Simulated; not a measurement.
## A single-molecule junction: (CH2)6 chain with thiolate ends, between Au (111) faces with pyramids

Aim: how well does this molecule conduct, and through which levels?

The experiment to be reproduced. Published conductances of hexanedithiol on gold spread over two decades, from 2 × 10⁻⁵ to 2 × 10⁻³ G0 (as collected in arXiv:0802.0629).

Method: DFT PBE, plane waves, PAW; relaxation of a junction, electrodes held but for their tips, in the first sound run; inputs show where later runs differ.

### 1. Set-up

The cell holds 109 atoms: 89 Au, 2 S, 6 C and 12 H. Its edges and angles: a = 8.825 Å, b = 8.825 Å, c = 40.389 Å, α = 90.0°, β = 90.0°, γ = 60.0°. Electrodes: Au (111) 3x3 face with a four-atom pyramid; the apex atoms were set 11.904 Å apart; the free molecule is SCCCCCCS. Regions: lower lead, 49 atoms (49 Au); bridge, 20 atoms (2 S, 6 C and 12 H); upper lead, 40 atoms (40 Au). The structure is stacked along c, and the current runs across the ab planes.

### 2. Relaxing the junction

The bridge and the electrodes' tips relax, while 81 atoms stay at the lead's spacing, so that the ends still repeat as a lead.

Input file input.yaml:

```yaml
crystal:
  lattice:
    - [8.8246926292, 0.0, 0.0]
    - [4.4123463146, 7.6424079975, 0.0]
    - [0.0, 0.0, 40.3891374174]
  atoms:
    - { symbol: Au, position: [0.5, 0.5, 0.0] }
    - { symbol: Au, position: [0.5, 0.833333333, 0.0] }
    - { symbol: Au, position: [0.5, 0.166666667, 0.0] }
    - { symbol: Au, position: [0.833333333, 0.5, 0.0] }
    - { symbol: Au, position: [0.833333333, 0.833333333, 0.0] }
    - { symbol: Au, position: [0.833333333, 0.166666667, 0.0] }
    - { symbol: Au, position: [0.166666667, 0.5, 0.0] }
    - { symbol: Au, position: [0.166666667, 0.833333333, 0.0] }
    - { symbol: Au, position: [0.166666667, 0.166666667, 0.0] }
    - { symbol: Au, position: [0.611111111, 0.611111111, 0.059465918] }
    - { symbol: Au, position: [0.611111111, 0.944444444, 0.059465918] }
    - { symbol: Au, position: [0.611111111, 0.277777778, 0.059465918] }
    - { symbol: Au, position: [0.944444444, 0.611111111, 0.059465918] }
    - { symbol: Au, position: [0.944444444, 0.944444444, 0.059465918] }
    - { symbol: Au, position: [0.944444444, 0.277777778, 0.059465918] }
    - { symbol: Au, position: [0.277777778, 0.611111111, 0.059465918] }
    - { symbol: Au, position: [0.277777778, 0.944444444, 0.059465918] }
    - { symbol: Au, position: [0.277777778, 0.277777778, 0.059465918] }
    - { symbol: Au, position: [0.722222222, 0.722222222, 0.118931835] }
    - { symbol: Au, position: [0.722222222, 0.055555556, 0.118931835] }
    - { symbol: Au, position: [0.722222222, 0.388888889, 0.118931835] }
    - { symbol: Au, position: [0.055555556, 0.722222222, 0.118931835] }
    - { symbol: Au, position: [0.055555556, 0.055555556, 0.118931835] }
    - { symbol: Au, position: [0.055555556, 0.388888889, 0.118931835] }
    - { symbol: Au, position: [0.388888889, 0.722222222, 0.118931835] }
    - { symbol: Au, position: [0.388888889, 0.055555556, 0.118931835] }
    - { symbol: Au, position: [0.388888889, 0.388888889, 0.118931835] }
    - { symbol: Au, position: [0.833333333, 0.833333333, 0.178397753] }
    - { symbol: Au, position: [0.833333333, 0.166666667, 0.178397753] }
    - { symbol: Au, position: [0.833333333, 0.5, 0.178397753] }
[... 73 atom lines left out ...]
    - { symbol: Au, position: [0.055555556, 0.722222222, 0.940534082] }
    - { symbol: Au, position: [0.055555556, 0.055555556, 0.940534082] }
    - { symbol: Au, position: [0.055555556, 0.388888889, 0.940534082] }
    - { symbol: Au, position: [0.388888889, 0.722222222, 0.940534082] }
    - { symbol: Au, position: [0.388888889, 0.055555556, 0.940534082] }
    - { symbol: Au, position: [0.388888889, 0.388888889, 0.940534082] }
kpoints:
  mp_grid: { grid: [2, 2, 1] }
scf:
  occupations: { method: fermi_dirac, width: 0.1 }
hamiltonian:
  xc: pbe
relax:
  constraints:
    - { sites: [0, 1, 2, 3, 4, 5, 6, 7, 8, 9, 10, 11, 12, 13, 14, 15, 16, 17, 18, 19, 20, 21, 22, 23, 24, 25, 26, 27, 28, 29, 30, 31, 32, 33, 34, 35, 36, 37, 38, 39, 40, 41, 42, 43, 44, 73, 74, 75, 76, 77, 78, 79, 80, 81, 82, 83, 84, 85, 86, 87, 88, 89, 90, 91, 92, 93, 94, 95, 96, 97, 98, 99, 100, 101, 102, 103, 104, 105, 106, 107, 108] }
  f_tol: 0.05
  max_steps: 35
```

Run with:

```sh
$ dft run input.yaml --threads 16 --pin off --max-ram 61440MiB --backend cuda --events-out ev --progress --plain --runs-dir out
```

Numbers of over 12 decimals in the logs are rounded to 6 here.

Log:

```text
Engine: dft, aarch64-unknown-linux-gnu
Pseudopotentials: kind: paw
Pseudopotential: Au, paw, valence charge 19, recommended cutoff 420 eV (normal), Au.paw
Pseudopotential: S, paw, valence charge 6, recommended cutoff 420 eV (normal), S.paw
Pseudopotential: C, paw, valence charge 4, recommended cutoff 420 eV (normal), C.paw
Pseudopotential: H, paw, valence charge 1, recommended cutoff 420 eV (normal), H.paw
Functional definition: PBE
  parameter kappa = 0.804
  parameter beta = 0.066725
  exchange = pbe_x(kappa = kappa, mu = beta*pi^2/3)
  correlation = pbe_c(beta = beta)
[...]
Crystal: 109 atoms, lattice volume = 2723.920 Å³
Basis set: ecut = 420 eV, 53145 PW (Γ), exchange–correlation on 120×120×540 points (8 copies of the dense FFT grid, shifted against one another)
Bands: 1044, of which v1, the nominal top of the filled ones, is band 870 counted from 1 (869 counted from 0)
Symmetry: 1 space group operations
Space group: P1 (ITA 1), of the structure as read, at distance tolerance 1.4e-4 Å
k-points: 4
Non-local potential: Au, projectors of the file, l = 0: 3, l = 1: 2, l = 2: 2, l = 3: 1
Non-local potential: S, projectors of the file, l = 0: 2, l = 1: 2, l = 2: 2
Non-local potential: C, projectors of the file, l = 0: 2, l = 1: 2, l = 2: 1
Non-local potential: H, projectors of the file, l = 0: 2, l = 1: 1
PAW form: soft (Blöchl's): semilocal exchange-correlation on the pseudo side does not see the compensation charge
PAW one-centre angular grid: Au, 590 points (default); XC on 64 Gauss nodes
PAW one-centre angular grid: S, 110 points (default); XC on 64 Gauss nodes
PAW one-centre angular grid: C, 110 points (default); XC on 64 Gauss nodes
PAW one-centre angular grid: H, 110 points (default); XC on 64 Gauss nodes
Initial density: superposition of atomic densities (neutral atoms: chi_scale 0, normalization atom), corrected by the library's trained network
Initial wavefunctions: pseudopotential atomic-orbital guess
[...]
Functional: x = pbe(κ = 0.804, μ = 0.219515), c = pbe(β = 0.066725)
SCF iter   1: F=—  HF=-1173781.692991 eV  |F-HF|=—  |Δ(HF+E_count)|=         —  Δρ=4.49e-3  dr2=3.43e1  ethr=1.77e-3  ⟨swp⟩=6.0  Hψ=15678  notcnv=0  defer=269
preconditioner: auto → LDOS  [metal: Δε(μ)=0.033 eV  Ē_g=8.972 eV  σ=0.100 eV  W_gap=0.08  n_scr=776 (ndim 8)  ℏωp=22.8 eV  f_vac=0.338  D(μ)=48.41/eV (n_scr^D=292)  β→1.0]
SCF iter   2: F=—  HF=-1173781.435195 eV  |F-HF|=—  |Δ(HF+E_count)|=   2.58e-1  Δρ=9.28e-3  dr2=2.66e1  ethr=1.77e-3  ⟨swp⟩=1.0  Hψ=4804  notcnv=0  defer=433
[...]
SCF iter   9: F=-1173780.966723 eV  HF=-1173780.966727 eV  |F-HF|=4.74e-6  |Δ(HF+E_count)|=   1.17e-5  Δρ=7.81e-6  dr2=6.02e-6  ethr=3.59e-9  ⟨swp⟩=3.0  Hψ=13691  notcnv=0
SCF 1 converged in 9 iterations: F = -1173780.966723 eV  dr2 = 6.02e-6
  greatest PAW one-centre occupation: 1.000 electrons in one spin orbital (limit 2), on the Au atom at site 78 (counted from 0), in its partial waves of l = 0
relax step   1: F+E_penalty+E_count = -1173780.96672267 eV  Δ(F+E_penalty+E_count) = +0.000e0 eV  max|allowed force component| = 7.241e-1 eV/Å  Δτ_max = 0.0000 Å  (9 SCF iters, dr2 threshold 6.25e-5 eV, accepted)
[...]
iter 1 solved again at ethr=7.08e-5 eV; its pass at ethr=3.10e-3 eV (dr2=1.23e0 eV) is discarded
SCF iter   1: F=—  HF=-1173781.706151 eV  |F-HF|=—  |Δ(HF+E_count)|=         —  Δρ=4.94e-3  dr2=8.66e-1  ethr=7.08e-5  ⟨swp⟩=2.0  Hψ=15825  notcnv=0  defer=473
preconditioner: auto → LDOS  [metal: Δε(μ)=0.003 eV  Ē_g=9.214 eV  σ=0.100 eV  W_gap=0.01  n_scr=776 (ndim 8)  ℏωp=22.8 eV  f_vac=0.342  D(μ)=44.35/eV (n_scr^D=256)  β→1.0]
SCF iter   2: F=—  HF=-1173781.700633 eV  |F-HF|=—  |Δ(HF+E_count)|=   5.52e-3  Δρ=2.80e-3  dr2=4.09e-1  ethr=4.98e-5  ⟨swp⟩=2.2  Hψ=6988  notcnv=0  defer=473
[...]
SCF iter   6: F=-1173781.613202 eV  HF=-1173781.613211 eV  |F-HF|=8.75e-6  |Δ(HF+E_count)|=   2.28e-5  Δρ=2.09e-5  dr2=1.57e-5  ethr=1.88e-9  ⟨swp⟩=3.0  Hψ=15432  notcnv=0
SCF 2 converged in 6 iterations: F = -1173781.613202 eV  dr2 = 1.57e-5
relax step   2: F+E_penalty+E_count = -1173781.61320177 eV  Δ(F+E_penalty+E_count) = -6.465e-1 eV  max|allowed force component| = 3.594e-1 eV/Å  Δτ_max = 0.1950 Å  (6 SCF iters, dr2 threshold 3.28e-5 eV, accepted)
[...]
SCF 3 converged in 6 iterations: F = -1173781.721057 eV  dr2 = 3.91e-6
relax step   3: F+E_penalty+E_count = -1173781.72105664 eV  Δ(F+E_penalty+E_count) = -1.079e-1 eV  max|allowed force component| = 1.366e-1 eV/Å  Δτ_max = 0.1222 Å  (6 SCF iters, dr2 threshold 8.07e-6 eV, accepted)
[...]
relax step   4: F+E_penalty+E_count = -1173781.66832201 eV  Δ(F+E_penalty+E_count) = +5.273e-2 eV  max|allowed force component| = 1.170e0 eV/Å  Δτ_max = 0.1099 Å  (6 SCF iters, dr2 threshold 2.69e-6 eV, rejected (line search))
[...]
relax step   5: F+E_penalty+E_count = -1173781.73688579 eV  Δ(F+E_penalty+E_count) = -1.583e-2 eV  max|allowed force component| = 6.786e-2 eV/Å  Δτ_max = 0.0533 Å  (7 SCF iters, accepted)
[...]
relax step   6: F+E_penalty+E_count = -1173781.74268911 eV  Δ(F+E_penalty+E_count) = -5.803e-3 eV  max|allowed force component| = 7.761e-3 eV/Å  Δτ_max = 0.0698 Å  (7 SCF iters, accepted)
[...]
SCF 7 converged in 7 iterations: F = -1173781.744414 eV  dr2 = 4.21e-8
relax step   7: F+E_penalty+E_count = -1173781.74441394 eV  Δ(F+E_penalty+E_count) = -1.725e-3 eV  max|allowed force component| = 1.752e-2 eV/Å  Δτ_max = 0.0568 Å  (7 SCF iters, accepted)
SCF converged after 7 iterations
[...]
- { symbol: Au, position: [0.505962, 0.490045, 0.346699] }
    - { symbol: S, position: [0.503954, 0.449024, 0.402615] }
    - { symbol: C, position: [0.440597, 0.658453, 0.423490] }
    - { symbol: C, position: [0.405223, 0.652187, 0.460576] }
    - { symbol: C, position: [0.567515, 0.538092, 0.481823] }
    - { symbol: C, position: [0.541379, 0.574927, 0.519268] }
    - { symbol: C, position: [0.420301, 0.521243, 0.536401] }
    - { symbol: C, position: [0.385545, 0.570981, 0.573206] }
    - { symbol: S, position: [0.583924, 0.440172, 0.598378] }
    - { symbol: H, position: [0.545945, 0.688910, 0.419932] }
    - { symbol: H, position: [0.322354, 0.760731, 0.411341] }
    - { symbol: H, position: [0.344156, 0.788510, 0.469491] }
    - { symbol: H, position: [0.306083, 0.612339, 0.463611] }
    - { symbol: H, position: [0.673658, 0.560908, 0.473653] }
    - { symbol: H, position: [0.614433, 0.398597, 0.477047] }
    - { symbol: H, position: [0.490177, 0.715937, 0.523461] }
    - { symbol: H, position: [0.670200, 0.507124, 0.531450] }
    - { symbol: H, position: [0.291523, 0.584679, 0.524095] }
    - { symbol: H, position: [0.473793, 0.379208, 0.533719] }
    - { symbol: H, position: [0.342611, 0.710129, 0.576719] }
    - { symbol: H, position: [0.282565, 0.547224, 0.582530] }
    - { symbol: Au, position: [0.515174, 0.493454, 0.653343] }
    - { symbol: Au, position: [0.608711, 0.615153, 0.707075] }
    - { symbol: Au, position: [0.284591, 0.607192, 0.706591] }
    - { symbol: Au, position: [0.608991, 0.276235, 0.707306] }
    - { symbol: Au, position: [0.388889, 0.388889, 0.762136329] }
    - { symbol: Au, position: [0.388889, 0.722222222, 0.762136329] }
    - { symbol: Au, position: [0.388889, 0.055556, 0.762136329] }
    - { symbol: Au, position: [0.722222, 0.388889, 0.762136329] }
    - { symbol: Au, position: [0.722222, 0.722222222, 0.762136329] }
    - { symbol: Au, position: [0.722222222, 0.055556, 0.762136329] }
    - { symbol: Au, position: [0.055556, 0.388889, 0.762136329] }
    - { symbol: Au, position: [0.055556, 0.722222222, 0.762136329] }
    - { symbol: Au, position: [0.055555556, 0.055556, 0.762136329] }
    - { symbol: Au, position: [0.500000, 0.500000, 0.821602247] }
    - { symbol: Au, position: [0.500000, 0.833333, 0.821602247] }
    - { symbol: Au, position: [0.500000, 0.166667, 0.821602247] }
    - { symbol: Au, position: [0.833333, 0.500000, 0.821602247] }
    - { symbol: Au, position: [0.833333333, 0.833333, 0.821602247] }
    - { symbol: Au, position: [0.833333, 0.166667, 0.821602247] }
    - { symbol: Au, position: [0.166667, 0.500000, 0.821602247] }
    - { symbol: Au, position: [0.166667, 0.833333, 0.821602247] }
    - { symbol: Au, position: [0.166667, 0.166667, 0.821602247] }
    - { symbol: Au, position: [0.611111111, 0.611111111, 0.881068] }
    - { symbol: Au, position: [0.611111, 0.944444, 0.881068] }
    - { symbol: Au, position: [0.611111, 0.277777778, 0.881068] }
    - { symbol: Au, position: [0.944444, 0.611111111, 0.881068] }
    - { symbol: Au, position: [0.944444444, 0.944444, 0.881068] }
    - { symbol: Au, position: [0.944444, 0.277777778, 0.881068] }
    - { symbol: Au, position: [0.277778, 0.611111111, 0.881068] }
    - { symbol: Au, position: [0.277778, 0.944444, 0.881068] }
    - { symbol: Au, position: [0.277778, 0.277777778, 0.881068] }
    - { symbol: Au, position: [0.722222, 0.722222222, 0.940534082] }
    - { symbol: Au, position: [0.722222222, 0.055556, 0.940534082] }
    - { symbol: Au, position: [0.722222, 0.388889, 0.940534082] }
    - { symbol: Au, position: [0.055556, 0.722222222, 0.940534082] }
    - { symbol: Au, position: [0.055555556, 0.055556, 0.940534082] }
    - { symbol: Au, position: [0.055556, 0.388889, 0.940534082] }
    - { symbol: Au, position: [0.388889, 0.722222222, 0.940534082] }
    - { symbol: Au, position: [0.388889, 0.055556, 0.940534082] }
    - { symbol: Au, position: [0.388889, 0.388889, 0.940534082] }
```

Wall time 17 s (1 × NVIDIA GB200 with 16 threads of Arm Neoverse V2, shared host); peak memory 2.1 GiB.

This run has no spin polarisation although its electron count is odd.

Step by step:

```csv
step,energy less that of the first step (eV),largest force component (eV/Å)
1,0.0000,0.7241
2,-0.6465,0.3594
3,-0.7543,0.1366
4,-0.7016,1.1696
5,-0.7702,0.0679
6,-0.7760,0.0078
7,-0.7777,0.0175
```

Relaxation step 4 was tried and not accepted.

The atoms that moved most (Å):

| atom | dx | dy | dz | length |
| --- | --- | --- | --- | --- |
| S50 | 0.267 | 0.106 | -0.207 | 0.354 |
| S57 | -0.100 | 0.283 | 0.149 | 0.335 |
| H69 | -0.124 | 0.251 | 0.053 | 0.285 |
| Au70 | 0.105 | -0.050 | 0.241 | 0.268 |
| H68 | -0.105 | 0.234 | -0.060 | 0.263 |
| H59 | 0.229 | 0.115 | -0.043 | 0.260 |
| Au49 | 0.009 | -0.076 | -0.240 | 0.252 |
| H58 | 0.210 | 0.091 | 0.103 | 0.251 |

Numbers from this step:

* energy at zero smearing: -1173781.0206 eV

The largest force component on a free atom ends at 0.018 eV/Å, under the limit of 0.05. The apex atoms end 12.39 Å apart, and their nearest bridge atoms lie at 2.29 Å (Au–S) and 2.29 Å (Au–S).

[end of part 1 of 3]

[Logs are printed without paths, hosts, clocks, repeated set-up lines and the standing remarks that a program may print on its own settings, such as how far it seeks lower states.]

[Hosts, paths, dates, database ids (printed as entryN), source tags and the programs' standing remarks are cut or masked in the printed files.]
